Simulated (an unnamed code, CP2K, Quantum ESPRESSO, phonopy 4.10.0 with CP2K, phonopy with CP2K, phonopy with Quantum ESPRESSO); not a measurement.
# MnS (Browneite): what a setting does to phonons from forces, part 3 of 3

Which setting is enough for the force constants of MnS (Browneite)?

Quantum ESPRESSO 7.5; DFT LDA, scalar-relativistic, plane waves, JTH PAW pseudopotentials (first level; the others are named where they enter).

So far, highest optical zone-centre mode (no LO-TO term) (cm⁻¹): step 5 (force constants by phonopy, Quantum ESPRESSO LDA (own cell)) 464; step 10 (force constants by phonopy, shift 0.001 Å, LDA, phonopy 4.10.0 with CP2K) 469; step 13 (from forces to phonons, shift 0.005 Å, LDA, phonopy 4.10.0 with CP2K) 469; step 16 (force constants by phonopy, shift 0.05 Å, LDA, phonopy 4.10.0 with CP2K) 469; step 19 (force constants by phonopy, shift 0.1 Å, LDA, phonopy 4.10.0 with CP2K) 471.

### Step 21. Displaced cells, shift 0.2 Å

Level of this step: DFT LDA, Gaussian and plane waves, DZVP-MOLOPT-SR-GTH basis, GTH pseudopotentials (CP2K).

forces.py reads:

```python
import os
import numpy as np
from ase.io import read, write
from ase.units import Rydberg
from ase.calculators.cp2k import CP2K
from glob import glob

INP = '''&FORCE_EVAL
 &DFT
  &XC
   &XC_FUNCTIONAL PADE
   &END
  &END
  &MGRID
   REL_CUTOFF 60
  &END
  &QS
   EPS_DEFAULT 1E-12
  &END
  &KPOINTS
   SCHEME MONKHORST-PACK 14 14 14
   GAMMA_CENTERED T
  &END
  &SCF
   EPS_SCF 2E-8
   SCF_GUESS ATOMIC
   ADDED_MOS 8
   &DIAGONALIZATION
   &END
   &MIXING
    METHOD BROYDEN_MIXING
    ALPHA 0.2
    NBUFFER 10
   &END
   &SMEAR
    METHOD FERMI_DIRAC
    ELECTRONIC_TEMPERATURE 1160
   &END
  &END
 &END
&END'''

def calculator(label):
    return CP2K(command='mpirun -n 4 cp2k.psmp -s', label=label, xc=None, basis_set='DZVP-MOLOPT-SR-GTH', basis_set_file='BASIS_MOLOPT',
                potential_file='GTH_POTENTIALS', pseudo_potential='GTH-PADE', cutoff=1200 * Rydberg, max_scf=200,
                stress_tensor=False, print_level='MEDIUM', inp=INP)

forces = []
for name in sorted(glob('POSCAR-*')):
    atoms = read(name, format='vasp')
    atoms.calc = calculator(name.replace('POSCAR', 'disp'))
    forces.append(atoms.get_forces())
    print(name, 'energy', round(atoms.get_potential_energy(), 6), 'eV  largest force', round(float(abs(forces[-1]).max()), 5), 'eV/A', flush=True)
    atoms.calc.close()
np.save('forces.npy', np.array(forces))
```

POSCAR reads:

```
Mn S 
 1.0000000000000000
    -2.4388190999999995    0.0000000000000000    2.4388190999999995
     0.0000000000000000    2.4388190999999999    2.4388190999999995
    -2.4388190999999995    2.4388190999999999    0.0000000000000000
 Mn  S  
   1   1
Direct
 -0.0000000000000000  0.0000000000000000 -0.0000000000000000
  0.2500000000000000  0.2500000000000000  0.2500000000000000
```

displace.py reads:

```python
import phonopy
from phonopy.interface.calculator import read_crystal_structure, write_supercells_with_displacements

cell, info = read_crystal_structure('POSCAR', interface_mode='vasp')
ph = phonopy.Phonopy(cell, supercell_matrix=[1, 1, 1], primitive_matrix='P')
ph.generate_displacements(distance=0.2)
write_supercells_with_displacements('vasp', ph.supercell, ph.supercells_with_displacements)
ph.save('phonopy_disp.yaml')
print(len(ph.supercells_with_displacements), 'displaced supercells of', len(ph.supercell), 'atoms')
```

The run is started by

```bash
python displace.py
python forces.py
```

Output:

```text
POSCAR-001 energy -3110.147847 eV  largest force 2.43107 eV/A
POSCAR-002 energy -3110.147849 eV  largest force 2.43084 eV/A
```

Hardware: 4 MPI ranks of Arm Neoverse V1, shared host.

The largest force component is 2.4 eV/Å.

### Step 22. From forces to phonons, shift 0.2 Å

phonons.py reads:

```python
import numpy as np
import phonopy

ph = phonopy.load('phonopy_disp.yaml', produce_fc=False, is_nac=False)
f = np.load('forces.npy')
ph.forces = f - f.mean(axis=1, keepdims=True)
ph.produce_force_constants()
ph.symmetrize_force_constants()
ph.run_qpoints([[0, 0, 0]])
print('THz', np.round(ph.qpoints.frequencies[0], 3))
ph.set_irreps([0, 0, 0], degeneracy_tolerance=0.05)
ph.show_irreps()
```

The run is started by

```bash
python phonons.py
```

Output:

```text
THz [ 0.     0.     0.    14.404 14.404 14.404]

-------------------------------
  Irreducible representations
-------------------------------
q-point: [0. 0. 0.]
Point group: -43m
Point group at q-point: -43m

Original rotation matrices:

     1         2         3         4         5         6
 --------  --------  --------  --------  --------  --------
  1  0  0  -1 -1 -1   0  1  0   0  0  1   0  0  1   1  0  0
  0  1  0   0  0  1   1  0  0  -1 -1 -1  -1 -1 -1   0  1  0
  0  0  1   1  0  0  -1 -1 -1   0  1  0   1  0  0  -1 -1 -1

     7         8         9        10        11        12
 --------  --------  --------  --------  --------  --------
[...]
13        14        15        16        17        18
 --------  --------  --------  --------  --------  --------
[...]
19        20        21        22        23        24
[...]
Transformation matrix:

-0.500  0.000 -0.500
 0.000  0.500  0.500
 0.500  0.500  0.000

Rotation matrices after transformation matrix:

     E        S4        C2        S4        C2        sgd
[...]
C2        sgd       C3        sgd       C3        S4
[...]
C3        sgd       C3        S4        C3        S4
 --------  --------  --------  --------  --------  --------
[...]
C3        sgd       C3        sgd       C3        S4
 --------  --------  --------  --------  --------  --------
[...]
0  0  1   0  0 -1   0  0 -1   0  0  1   0  0 -1   0  0  1
 -1  0  0   0 -1  0   1  0  0   0  1  0  -1  0  0   0 -1  0

Character table:

  1 (  -0.000): T2
    ( 3,   0.0) ( 1, 180.0) ( 1, 180.0) ( 1, 180.0) ( 1, 180.0) ( 1,   0.0)
    ( 1, 180.0) ( 1,   0.0) ( 0,   0.0) ( 1,   0.0) ( 0,   0.0) ( 1, 180.0)
    ( 0,   0.0) ( 1,   0.0) ( 0,   0.0) ( 1, 180.0) ( 0,   0.0) ( 1, 180.0)
[...]
4 (  14.404): T2
[...]
( 0,   0.0) ( 1,   0.0) ( 0,   0.0) ( 1, 180.0) ( 0,   0.0) ( 1, 180.0)
    ( 0,   0.0) ( 1,   0.0) ( 0,   0.0) ( 1,   0.0) ( 0,   0.0) ( 1, 180.0)
```

The highest optical mode goes from 464 cm⁻¹ in the first run to 480 cm⁻¹ in the same cell.

### Step 23. Side by side: Quantum ESPRESSO LDA JTH PAW 50 (own cell) and CP2K LDA DZVP-MOLOPT-SR-GTH 1200, shift 0.2 A

Numbers from this step:

* root-mean-square difference: 16.81 cm⁻¹
* largest difference: 16.81 cm⁻¹

Optical modes, paired by symmetry label. Frequencies side by side, by row:

```csv
q (reciprocal lattice),mode,Quantum ESPRESSO LDA JTH PAW 50 (own cell) (cm⁻¹),"CP2K LDA DZVP-MOLOPT-SR-GTH 1200, shift 0.2 A (cm⁻¹)"
0 0 0,4,463.7,480.5
0 0 0,5,463.7,480.5
0 0 0,6,463.7,480.5
```

The largest difference on the solved modes is 16.8 cm⁻¹, 3.6 % of the first level's highest frequency, on a mode that goes from 464 to 480 cm⁻¹.

### Step 24. The ladder

Results are set side by side.

Optical modes at the zone centre, no LO-TO term. Levels:

| level | volume (Å³/atom) | highest (cm⁻¹) | median (cm⁻¹) | lowest optical (cm⁻¹) | imaginary modes |
| --- | --- | --- | --- | --- | --- |
| Quantum ESPRESSO LDA JTH PAW 50 (own cell) | 14.51 | 463.7 | 463.7 | 463.7 | 0 |
| CP2K LDA DZVP-MOLOPT-SR-GTH 1200, shift 0.02 A | 14.51 | 469 | 469 | 469 | 0 |
| CP2K LDA DZVP-MOLOPT-SR-GTH 1200, shift 0.001 A | 14.51 | 469.1 | 469.1 | 469.1 | 0 |
| CP2K LDA DZVP-MOLOPT-SR-GTH 1200, shift 0.005 A | 14.51 | 469.1 | 469.1 | 469.1 | 0 |
| CP2K LDA DZVP-MOLOPT-SR-GTH 1200, shift 0.05 A | 14.51 | 469.3 | 469.3 | 469.3 | 0 |
| CP2K LDA DZVP-MOLOPT-SR-GTH 1200, shift 0.1 A | 14.51 | 470.8 | 470.8 | 470.8 | 0 |
| CP2K LDA DZVP-MOLOPT-SR-GTH 1200, shift 0.2 A | 14.51 | 480.5 | 480.5 | 480.5 | 0 |

The highest mode spans 463.7 to 480.5 cm⁻¹ over the rows.

### Step 25. Summary of results

- space group after relaxation: F-43m
- highest and lowest optical mode, Quantum ESPRESSO LDA JTH PAW 50 (own cell): 464 and 464 cm⁻¹
- highest and lowest optical mode, CP2K LDA DZVP-MOLOPT-SR-GTH 1200, shift 0.02 A: 469 and 469 cm⁻¹
- highest and lowest optical mode, CP2K LDA DZVP-MOLOPT-SR-GTH 1200, shift 0.001 A: 469 and 469 cm⁻¹
- highest and lowest optical mode, CP2K LDA DZVP-MOLOPT-SR-GTH 1200, shift 0.005 A: 469 and 469 cm⁻¹
- highest and lowest optical mode, CP2K LDA DZVP-MOLOPT-SR-GTH 1200, shift 0.05 A: 469 and 469 cm⁻¹
- highest and lowest optical mode, CP2K LDA DZVP-MOLOPT-SR-GTH 1200, shift 0.1 A: 471 and 471 cm⁻¹
- highest and lowest optical mode, CP2K LDA DZVP-MOLOPT-SR-GTH 1200, shift 0.2 A: 480 and 480 cm⁻¹
- highest optical zone-centre mode (no LO-TO term) (first level): 463.7 cm⁻¹

In words: Beside shift 0.02 A, shift 0.001 A, shift 0.005 A, shift 0.05 A and shift 0.1 A hold all modes within the tolerance of 5 cm⁻¹, while shift 0.2 A moves one by 11.5 cm⁻¹. Against the plane-wave reference shift 0.02 A misses by 1.1 % of its highest frequency (root mean square), an offset that the series doesn't resolve (program, basis, potentials). With Quantum ESPRESSO LDA the optical modes of MnS (Browneite) at the zone centre lie at 464 cm⁻¹, so it is stable at Γ. No row of the table has an imaginary mode at the zone centre; other wavevectors were not solved. All members share one cell. Only the limit of small shifts gives harmonic frequencies; anharmonic terms grow as the square of the shift, soonest in soft modes. Linewidths and thermal expansion are left out. In a metal the frequencies hang on the k mesh and the smearing, most of all near Kohn anomalies. The runs are without spin polarisation, although the cell has an odd electron count or an open d or f shell, so a magnetic state was not tested. The unnamed code's run uses PAW files made for PBE under another functional. The electrons are smeared by 0.0999611 eV in the forces, which acts like an electron temperature; in a metal or semimetal, modes can move by several per cent with it and with the k mesh.

[Host names and launcher messages were left out of these logs when they were recorded.]

[Logs are printed without paths, hosts, clocks, repeated set-up lines and the standing remarks that a program may print on its own settings, such as how far it seeks lower states.]

[Hosts, paths, dates, database ids (printed as entryN), source tags and the programs' standing remarks are cut or masked in the printed files.]
